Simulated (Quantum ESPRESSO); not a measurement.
**Energy-loss spectra of NaI at finite momentum**

What would EELS show for NaI at finite q?

Main program and level: Quantum ESPRESSO 7.5; DFT, PBE, plane waves with norm-conserving potentials (PseudoDojo), scalar-relativistic, Liouville-Lanczos linear response at finite momentum transfer.

Most raw output is cut from this account.

## Step 1: Set-up

Symmetry: Fm-3m, No. 225, cubic system. The conventional cell has a = 6.473 Å, b = 6.473 Å, c = 6.473 Å, α = 90.00°, β = 90.00°, γ = 90.00°. Nearest to I lie 6 Na at 3.24 Å. Na has 6 I at 3.24 Å nearest. Farther neighbours and most contacts between anions are not listed.

## Step 2: Ground state

The self-consistent density comes first; it also tells whether there is a gap, which decides the occupations and the need for a Drude term.

This step: DFT, PBE, plane waves with norm-conserving potentials (PseudoDojo), scalar-relativistic, ground state (Quantum ESPRESSO 7.5).

Input file scf.in:

```
&control
  calculation = 'scf'
  prefix = 'x'
  outdir = './tmp'
  pseudo_dir = './'
  verbosity = 'high'
/
&system
  ibrav = 0
  nat = 2
  ntyp = 2
  ecutwfc = 90
  occupations = 'smearing'
  smearing = 'fd'
  degauss = 0.003675
  nbnd = 12
/
&electrons
  conv_thr = 1e-09
  electron_maxstep = 100
/
ATOMIC_SPECIES
  I 1.0 I.upf
  Na 1.0 Na.upf
CELL_PARAMETERS angstrom
  0.000000000000 3.236400000000 3.236400000000
  3.236400000000 0.000000000000 3.236400000000
  3.236400000000 3.236400000000 0.000000000000
ATOMIC_POSITIONS crystal
  I 0.500000000000 0.500000000000 0.500000000000
  Na 0.000000000000 0.000000000000 0.000000000000
K_POINTS automatic
  6 6 6 0 0 0
```

Started as:

```sh
$ mpirun -n 4 pw.x -nk 4 -in scf.in
```

Elapsed: 12 s, on 4 MPI ranks of Arm Neoverse N1, shared host; peak memory 0.1 GiB; 48 s of CPU time.

Numbers from this step:

| Item | Value |
| --- | --- |
| total energy | -117.5 Ry |
| gap on the k-mesh | 3.639 eV |
| direct gap on the mesh | 3.639 eV |

There is a gap, 3.64 eV on this mesh (points off the mesh can give less).

## Step 3: Ground state with the final occupations

The ground state once more, with the occupations that the first run showed to fit.

scf.in, as its differences from that of step 2:

```diff
@@ -12,6 +12,3 @@
   ecutwfc = 90
-  occupations = 'smearing'
-  smearing = 'fd'
-  degauss = 0.003675
-  nbnd = 12
+  occupations = 'fixed'
 /
```

Started as:

```sh
$ mpirun -n 4 pw.x -nk 4 -in scf.in
```

Elapsed: 10 s, on 4 MPI ranks; peak memory 0.1 GiB; 40 s of CPU time.

## Step 4: Loss function, TDDFT

The inverse dielectric function at finite momentum is what electrons and inelastic X-rays measure.

This step: DFT, PBE, plane waves with norm-conserving potentials (PseudoDojo), scalar-relativistic, Liouville-Lanczos linear response at finite momentum transfer (Quantum ESPRESSO 7.5).

Input file eels.in:

```
&lr_input
  prefix = 'x'
  outdir = './tmp'
  restart = .false.
/
&lr_control
  calculator = 'lanczos'
  itermax = 300
  q1 = 0.21853
  q2 = 0.0
  q3 = 0.0
  approximation = 'TDDFT'
  pseudo_hermitian = .true.
/
```

Input file spectrum.in:

```
&lr_input
  prefix = 'x'
  outdir = './tmp'
  eels = .true.
  itermax0 = 300
  itermax = 20000
  extrapolation = 'osc'
  epsil = 0.02205
  units = 1
  start = 0.0
  end = 40
  increment = 0.08
/
```

Started as:

```sh
$ mpirun -n 4 turbo_eels.x -nk 4 -in eels.in
$ turbo_spectrum.x -in spectrum.in
```

Elapsed: 8.1 min, on 4 MPI ranks; peak memory 0.22 GiB; 32 min of CPU time.

Read-outs, printed or worked out from the files:

```
f-sum rule violated by                                    : 45.85 %
centre of weight of the strongest loss peak in the window : 15.27 eV
```

|q| = 0.30 Å⁻¹. The momentum lies along (1.00, 0.00, 0.00); sum at mesh points, not converged in k. The loss function −Im 1/ε(q,E), q = 0.30 Å⁻¹ by energy loss; read off at these points:

```tsv
energy loss (eV)	loss function −Im 1/ε(q,E), q = 0.30 Å⁻¹
0.0	0
1.0	0.00216
2.0	0.00455
3.0	0.00745
4.0	0.0114
5.0	0.0177
6.0	0.0313
7.0	0.105
8.0	0.294
9.0	0.419
10.0	0.538
11.0	0.678
12.0	0.855
13.0	1.07
14.0	1.30
15.0	1.44
15.4	1.45
16.0	1.41
17.0	1.21
18.0	0.966
19.0	0.751
20.0	0.589
21.0	0.475
22.0	0.394
23.0	0.338
24.0	0.297
25.0	0.267
26.0	0.242
27.0	0.221
28.0	0.202
29.0	0.185
30.0	0.168
31.0	0.154
32.0	0.141
33.0	0.130
34.0	0.121
35.0	0.113
36.0	0.105
37.0	0.0985
38.0	0.0920
39.0	0.0857
40.0	0.0795
```

The loss function −Im 1/ε(q,E), q = 0.30 Å⁻¹ has its highest peak at 15.4 eV.

## Step 5: Loss function, RPA

At finite momentum transfer the loss function −Im 1/ε shows plasmons and single-particle transitions.

eels.in, as its differences from that of step 4:

```diff
@@ -11,3 +11,3 @@
   q3 = 0.0
-  approximation = 'TDDFT'
+  approximation = 'RPA_with_CLFE'
   pseudo_hermitian = .true.
```

spectrum.in is that of step 4.

Run time: 8.1 min. Hardware: 4 MPI ranks; peak memory 0.22 GiB; 32 min of CPU time.

Numbers from this step:

| Item | Value |
| --- | --- |
| f-sum rule violated by | 46.24 % |
| centre of weight of the strongest loss peak in the window | 15.42 eV |

|q| = 0.30 Å⁻¹. The momentum lies along (1.00, 0.00, 0.00); sum at mesh points, not converged in k. Table of loss function −Im 1/ε(q,E), q = 0.30 Å⁻¹ by energy loss; read off at these points:

```tsv
energy loss (eV)	loss function −Im 1/ε(q,E), q = 0.30 Å⁻¹
0.0	0
1.0	0.00203
2.0	0.00426
3.0	0.00697
4.0	0.0107
5.0	0.0165
6.0	0.0287
7.0	0.0847
8.0	0.287
9.0	0.422
10.0	0.538
11.0	0.661
12.0	0.800
13.0	0.953
14.0	1.10
15.0	1.19
15.5	1.21
16.0	1.19
17.0	1.09
18.0	0.936
19.0	0.773
20.0	0.633
21.0	0.523
22.0	0.44
23.0	0.379
24.0	0.334
25.0	0.299
26.0	0.272
27.0	0.250
28.0	0.229
29.0	0.211
30.0	0.193
31.0	0.177
32.0	0.161
33.0	0.148
34.0	0.135
35.0	0.123
36.0	0.113
37.0	0.103
38.0	0.0938
39.0	0.0853
40.0	0.0775
```

The centre of weight of the strongest loss peak goes from 15.3 to 15.4 eV, at about the same cost.

## Step 6: Results

| Quantity | Value |
| --- | --- |
| centre of weight of the strongest loss peak in the window (loss function, TDDFT, q = 0.30 per Å) | 15.3 eV |
| centre of weight of the strongest loss peak in the window (loss function, RPA, q = 0.30 per Å) | 15.4 eV |

In words: The centre of weight of the loss peak moves in “loss function, RPA” (+1 %). At q = 0.30 Å⁻¹ the loss function has distinct maxima near 15.3 eV. Heights and fine structure depend on the k-mesh and the broadening typed, and on the length of the Lanczos chain. Spin-orbit coupling is left out although heavy atoms are present. The window ends at 40 eV, and stronger loss can lie above it. Excitons are missing, and the PBE gap shifts the onset of loss.

[Machine, clock, banner and «Message from routine» lines are left out of the logs.]

[Logs are printed without paths, hosts, clocks, repeated set-up lines and the standing remarks that a program may print on its own settings, such as how far it seeks lower states.]

[Hosts, paths, dates, database ids (printed as entryN), source tags and the programs' standing remarks are cut or masked in the printed files.]
